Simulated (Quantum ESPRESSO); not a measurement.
# As2Pt (Sperrylite): parallel and opposed starts, part 2 of 2

Does As2Pt (Sperrylite) prefer parallel or opposed moments?

Quantum ESPRESSO 7.5; PBEsol; plane waves with GBRV 1.5 PBEsol potentials, no spin-orbit coupling.

So far: Starting point; Run 1 (ferro ++++).

### Step 3. Run 2 (antiferro ++−−)

pw.in reads:

```
&CONTROL
  calculation = 'scf'
  prefix = 'pwscf'
  outdir = './tmp'
  pseudo_dir = './pseudo'
  disk_io = 'nowf'
/
&SYSTEM
  ibrav = 0
  nat = 12
  ntyp = 3
  ecutwfc = 40
  ecutrho = 280
  nbnd = 68
  occupations = 'smearing'
  smearing = 'fd'
  degauss = 0.00734986
  nspin = 2
  starting_magnetization(1) = 0
  starting_magnetization(2) = 0.0375
  starting_magnetization(3) = -0.0375
/
&ELECTRONS
  conv_thr = 2.4d-08
  electron_maxstep = 150
  mixing_beta = 0.3
/
ATOMIC_SPECIES
As     74.9216 as_pbesol_v1.uspp.F.UPF
Pt1   195.0840 pt_pbesol_v1.4.uspp.F.UPF
Pt2   195.0840 pt_pbesol_v1.4.uspp.F.UPF
CELL_PARAMETERS angstrom
   5.9665000000    0.0000000000    0.0000000000
   0.0000000000    5.9665000000    0.0000000000
   0.0000000000    0.0000000000    5.9665000000
ATOMIC_POSITIONS crystal
As      0.3830000000    0.3830000000    0.3830000000
As      0.1170000000    0.6170000000    0.8830000000
As      0.8830000000    0.1170000000    0.6170000000
As      0.6170000000    0.8830000000    0.1170000000
As      0.6170000000    0.6170000000    0.6170000000
As      0.8830000000    0.3830000000    0.1170000000
As      0.1170000000    0.8830000000    0.3830000000
As      0.3830000000    0.1170000000    0.8830000000
Pt1     0.0000000000    0.0000000000    0.0000000000
Pt1     0.5000000000    0.0000000000    0.5000000000
Pt2     0.5000000000    0.5000000000    0.0000000000
Pt2     0.0000000000    0.5000000000    0.5000000000
K_POINTS automatic
4 4 4 0 0 0
```

The run is started by

```
$ OMP_NUM_THREADS=1 mpirun -n 4 pw.x -nk 4 -in pw.in > pw.out
```

Log:

```text
[banner, memory and clock lines left out]
Program PWSCF v.7.5 starts

     Message from routine setup:
     using ibrav=0 with symmetry is DISCOURAGED, use correct ibrav instead

     bravais-lattice index     =            0
     lattice parameter (alat)  =      11.2751  a.u.
     unit-cell volume          =    1433.3608 (a.u.)^3
     number of atoms/cell      =           12
     number of atomic types    =            3
     number of electrons       =       104.00
     number of Kohn-Sham states=           68
     kinetic-energy cutoff     =      40.0000  Ry
     charge density cutoff     =     280.0000  Ry
     scf convergence threshold =      2.4E-08
     mixing beta               =       0.3000
     number of iterations used =            8  plain     mixing
     Exchange-correlation= SLA  PW   PSX  PSC
                           (   1   4  10   8   0   0   0)

     celldm(1)=  11.275051  celldm(2)=   0.000000  celldm(3)=   0.000000
     celldm(4)=   0.000000  celldm(5)=   0.000000  celldm(6)=   0.000000

     crystal axes: (cart. coord. in units of alat)
               a(1) = (   1.000000   0.000000   0.000000 )
               a(2) = (   0.000000   1.000000   0.000000 )
               a(3) = (   0.000000   0.000000   1.000000 )

     reciprocal axes: (cart. coord. in units 2 pi/alat)
               b(1) = (  1.000000  0.000000  0.000000 )
               b(2) = (  0.000000  1.000000  0.000000 )
               b(3) = (  0.000000  0.000000  1.000000 )

     PseudoPot. # 1 for As read from file:
     as_pbesol_v1.uspp.F.UPF
     Pseudo is Ultrasoft + core correction, Zval =  5.0

     PseudoPot. # 2 for Pt read from file:
     pt_pbesol_v1.4.uspp.F.UPF
     Pseudo is Ultrasoft + core correction, Zval = 16.0

     PseudoPot. # 3 for Pt read from file:
     pt_pbesol_v1.4.uspp.F.UPF
     Pseudo is Ultrasoft + core correction, Zval = 16.0

     atomic species   valence    mass     pseudopotential
     As                5.00    74.92160     As( 1.00)
     Pt1              16.00   195.08400     Pt( 1.00)
     Pt2              16.00   195.08400     Pt( 1.00)

     Starting magnetic structure
     atomic species   magnetization
     As              0.000
     Pt1             0.037
     Pt2            -0.037

      4 Sym. Ops., with inversion, found ( 2 have fractional translation)

   Cartesian axes

     site n.     atom                  positions (alat units)
         1        As     tau(   1) = (   0.3830000   0.3830000   0.3830000  )
         2        As     tau(   2) = (   0.1170000   0.6170000   0.8830000  )
         3        As     tau(   3) = (   0.8830000   0.1170000   0.6170000  )
         4        As     tau(   4) = (   0.6170000   0.8830000   0.1170000  )
         5        As     tau(   5) = (   0.6170000   0.6170000   0.6170000  )
         6        As     tau(   6) = (   0.8830000   0.3830000   0.1170000  )
         7        As     tau(   7) = (   0.1170000   0.8830000   0.3830000  )
         8        As     tau(   8) = (   0.3830000   0.1170000   0.8830000  )
         9        Pt1    tau(   9) = (   0.0000000   0.0000000   0.0000000  )
        10        Pt1    tau(  10) = (   0.5000000   0.0000000   0.5000000  )
        11        Pt2    tau(  11) = (   0.5000000   0.5000000   0.0000000  )
        12        Pt2    tau(  12) = (   0.0000000   0.5000000   0.5000000  )

     number of k points=    30  Fermi-Dirac smearing, width (Ry)=  0.0073
                       cart. coord. in units 2pi/alat
        k(    1) = (   0.0000000   0.0000000   0.0000000), wk =   0.0156250
        k(    2) = (   0.0000000   0.0000000   0.2500000), wk =   0.0312500
        k(    3) = (   0.0000000   0.0000000  -0.5000000), wk =   0.0156250
        k(    4) = (   0.0000000   0.2500000   0.2500000), wk =   0.0625000
        k(    5) = (   0.0000000   0.2500000  -0.5000000), wk =   0.0312500
        [... 25 further k-points ...]

     Dense  grid:   113369 G-vectors     FFT dimensions: (  64,  64,  64)

     Smooth grid:    49029 G-vectors     FFT dimensions: (  48,  45,  48)

     Generating pointlists ...
     new r_m :   0.1672 (alat units)  1.8850 (a.u.) for type    1
     new r_m :   0.1721 (alat units)  1.9404 (a.u.) for type    2
     new r_m :   0.1721 (alat units)  1.9404 (a.u.) for type    3

     Initial potential from superposition of free atoms

     starting charge     101.9981, renormalised to     104.0000

     negative rho (up, down):  3.618E-01 3.618E-01
     Starting wfcs are   80 randomized atomic wfcs

     Self-consistent Calculation

     iteration #  1     ecut=    40.00 Ry     beta= 0.30
     Davidson diagonalization with overlap
     ethr =  1.00E-02,  avg # of iterations =  3.1

     negative rho (up, down):  3.442E-01 3.442E-01

     total energy              =   -1160.15821228 Ry
     estimated scf accuracy    <       9.29069107 Ry

     total magnetization       =     0.00 Bohr mag/cell
     absolute magnetization    =     0.60 Bohr mag/cell

     iteration #  2     ecut=    40.00 Ry     beta= 0.30
     Davidson diagonalization with overlap
     ethr =  8.93E-03,  avg # of iterations =  2.0

     negative rho (up, down):  3.443E-01 3.443E-01

     total energy              =   -1162.43523307 Ry
     estimated scf accuracy    <       1.00809639 Ry

     total magnetization       =     0.00 Bohr mag/cell
     absolute magnetization    =     0.28 Bohr mag/cell

     [... further iterations left out ...]

     iteration # 11     ecut=    40.00 Ry     beta= 0.30
     Davidson diagonalization with overlap
     ethr =  4.13E-11,  avg # of iterations =  5.9

     negative rho (up, down):  3.364E-01 3.364E-01

     total energy              =   -1162.53984032 Ry
     estimated scf accuracy    <       0.00000008 Ry

     total magnetization       =    -0.00 Bohr mag/cell
     absolute magnetization    =     0.00 Bohr mag/cell

     iteration # 12     ecut=    40.00 Ry     beta= 0.30
     Davidson diagonalization with overlap
     ethr =  4.13E-11,  avg # of iterations =  2.2

     negative rho (up, down):  3.364E-01 3.364E-01

     Magnetic moment per site  (integrated on atomic sphere of radius R)
     atom   1 (R=0.167)  charge=  2.6063  magn=  0.0000
     atom   2 (R=0.167)  charge=  2.6063  magn=  0.0000
     atom   3 (R=0.167)  charge=  2.6063  magn= -0.0000
     atom   4 (R=0.167)  charge=  2.6063  magn= -0.0000
     atom   5 (R=0.167)  charge=  2.6063  magn=  0.0000
     atom   6 (R=0.167)  charge=  2.6063  magn=  0.0000
     atom   7 (R=0.167)  charge=  2.6063  magn= -0.0000
     atom   8 (R=0.167)  charge=  2.6063  magn= -0.0000
     atom   9 (R=0.172)  charge= 13.1193  magn=  0.0000
     atom  10 (R=0.172)  charge= 13.1193  magn=  0.0000
     atom  11 (R=0.172)  charge= 13.1193  magn= -0.0000
     atom  12 (R=0.172)  charge= 13.1193  magn= -0.0000

     End of self-consistent calculation

     [... lines left out ...]
     the Fermi energy is    12.5061 ev

!    total energy              =   -1162.53984042 Ry
     estimated scf accuracy    <          1.1E-09 Ry
     smearing contrib. (-TS)   =      -0.00095499 Ry
     internal energy E=F+TS    =   -1162.53888543 Ry

     The total energy is F=E-TS. E is the sum of the following terms:
     one-electron contribution =    -267.48216988 Ry
     hartree contribution      =     195.66884345 Ry
     xc contribution           =    -477.44818948 Ry
     ewald contribution        =    -613.27736953 Ry

     total magnetization       =    -0.00 Bohr mag/cell
     absolute magnetization    =     0.00 Bohr mag/cell

     convergence has been achieved in  12 iterations
```

Elapsed: 2.9 min, on 4 MPI ranks of Arm Neoverse V2, shared host; peak memory 1.4 GiB.

The spin moment in the atom's sphere vanishes on all atoms.

This step gave:

```
smearing term TS       : 0.01299 eV
magnetization          : 0 μB
absolute magnetization : 0 μB
final state            : non-magnetic
```

### Step 4. Start 3: ferri +++−

pw.in, as its differences from that of step 3:

```diff
@@ -46,3 +46,3 @@
 Pt1     0.5000000000    0.0000000000    0.5000000000
-Pt2     0.5000000000    0.5000000000    0.0000000000
+Pt1     0.5000000000    0.5000000000    0.0000000000
 Pt2     0.0000000000    0.5000000000    0.5000000000
```

Log:

```text
     [... lines left out ...]
Program PWSCF v.7.5 starts
     [... lines left out ...]
     number of atoms/cell      =           12
     [... lines left out ...]
     number of electrons       =       104.00
     number of Kohn-Sham states=           68
     kinetic-energy cutoff     =      40.0000  Ry
     charge density cutoff     =     280.0000  Ry
     scf convergence threshold =      2.4E-08
     [... lines left out ...]
      6 Sym. Ops., with inversion, found ( 4 have fractional translation)
     [... lines left out ...]
     number of k points=    14  Fermi-Dirac smearing, width (Ry)=  0.0073
     [... lines left out ...]
     iteration # 12     ecut=    40.00 Ry     beta= 0.30
     [... lines left out ...]
     Magnetic moment per site  (integrated on atomic sphere of radius R)
     atom   1 (R=0.167)  charge=  2.6063  magn= -0.0000
     atom   2 (R=0.167)  charge=  2.6063  magn= -0.0000
     atom   3 (R=0.167)  charge=  2.6063  magn= -0.0000
     atom   4 (R=0.167)  charge=  2.6063  magn= -0.0000
     atom   5 (R=0.167)  charge=  2.6063  magn= -0.0000
     atom   6 (R=0.167)  charge=  2.6063  magn= -0.0000
     atom   7 (R=0.167)  charge=  2.6063  magn= -0.0000
     atom   8 (R=0.167)  charge=  2.6063  magn= -0.0000
     atom   9 (R=0.172)  charge= 13.1193  magn=  0.0000
     atom  10 (R=0.172)  charge= 13.1193  magn=  0.0000
     atom  11 (R=0.172)  charge= 13.1193  magn=  0.0000
     atom  12 (R=0.172)  charge= 13.1193  magn= -0.0000
     [... lines left out ...]
     the Fermi energy is    12.5061 ev
!    total energy              =   -1162.53984042 Ry
     estimated scf accuracy    <          4.7E-09 Ry
     smearing contrib. (-TS)   =      -0.00095479 Ry
     [... lines left out ...]
     total magnetization       =    -0.00 Bohr mag/cell
     absolute magnetization    =     0.00 Bohr mag/cell
     convergence has been achieved in  12 iterations
```

Elapsed: 90 s, on 4 MPI ranks; peak memory 1.1 GiB; 6 min of CPU time.

The spin moment in the atom's sphere vanishes on all atoms.

This step gave:

```
smearing term TS       : 0.01299 eV
magnetization          : 0 μB
absolute magnetization : 0 μB
final state            : non-magnetic
```

### Step 5. The states side by side

An order is kept where moments of 0.15 μB or more survive with the typed signs; meshes match where a doubled cell samples the same k points as the first cell.

Orders:

```
         start   final state  typed order kept  energy over the lowest (meV a seeded atom)  largest site moment (μB)  net moment (μB a cell of the first run)  mesh matched  CPU time (s)
    ferro ++++  non-magnetic                no                                           0                         0                                        0           yes         291.9
antiferro ++--  non-magnetic                no                                           0                         0                                        0           yes         706.6
    ferri +++-  non-magnetic                no                                           0                         0                                        0           yes         358.7
```

### Step 6. Results

| Quantity | Value |
| --- | --- |
| lowest state found | non-magnetic (from ferro ++++, antiferro ++-- and ferri +++-) |
| largest site moment | 0 μB |

**Reading.** The lowest state carries no moment, and no start kept one. This is the lowest of 3 collinear or spinless starts, no proof of the ground state. Energies are free energies at an electronic temperature of 1160 K, which lowers moments and differences where the moments are itinerant.

[Logs and program files are shortened in this print: banners, set-up blocks, solver, clock and traceback lines can be left out without a mark of their own.]

[Logs are printed without paths, hosts, clocks, repeated set-up lines and the standing remarks that a program may print on its own settings, such as how far it seeks lower states.]

[Hosts, paths, dates, database ids (printed as entryN), source tags and the programs' standing remarks are cut or masked in the printed files.]

[Where a cell is said to come from a database of computed structures, the database is the Materials Project.]
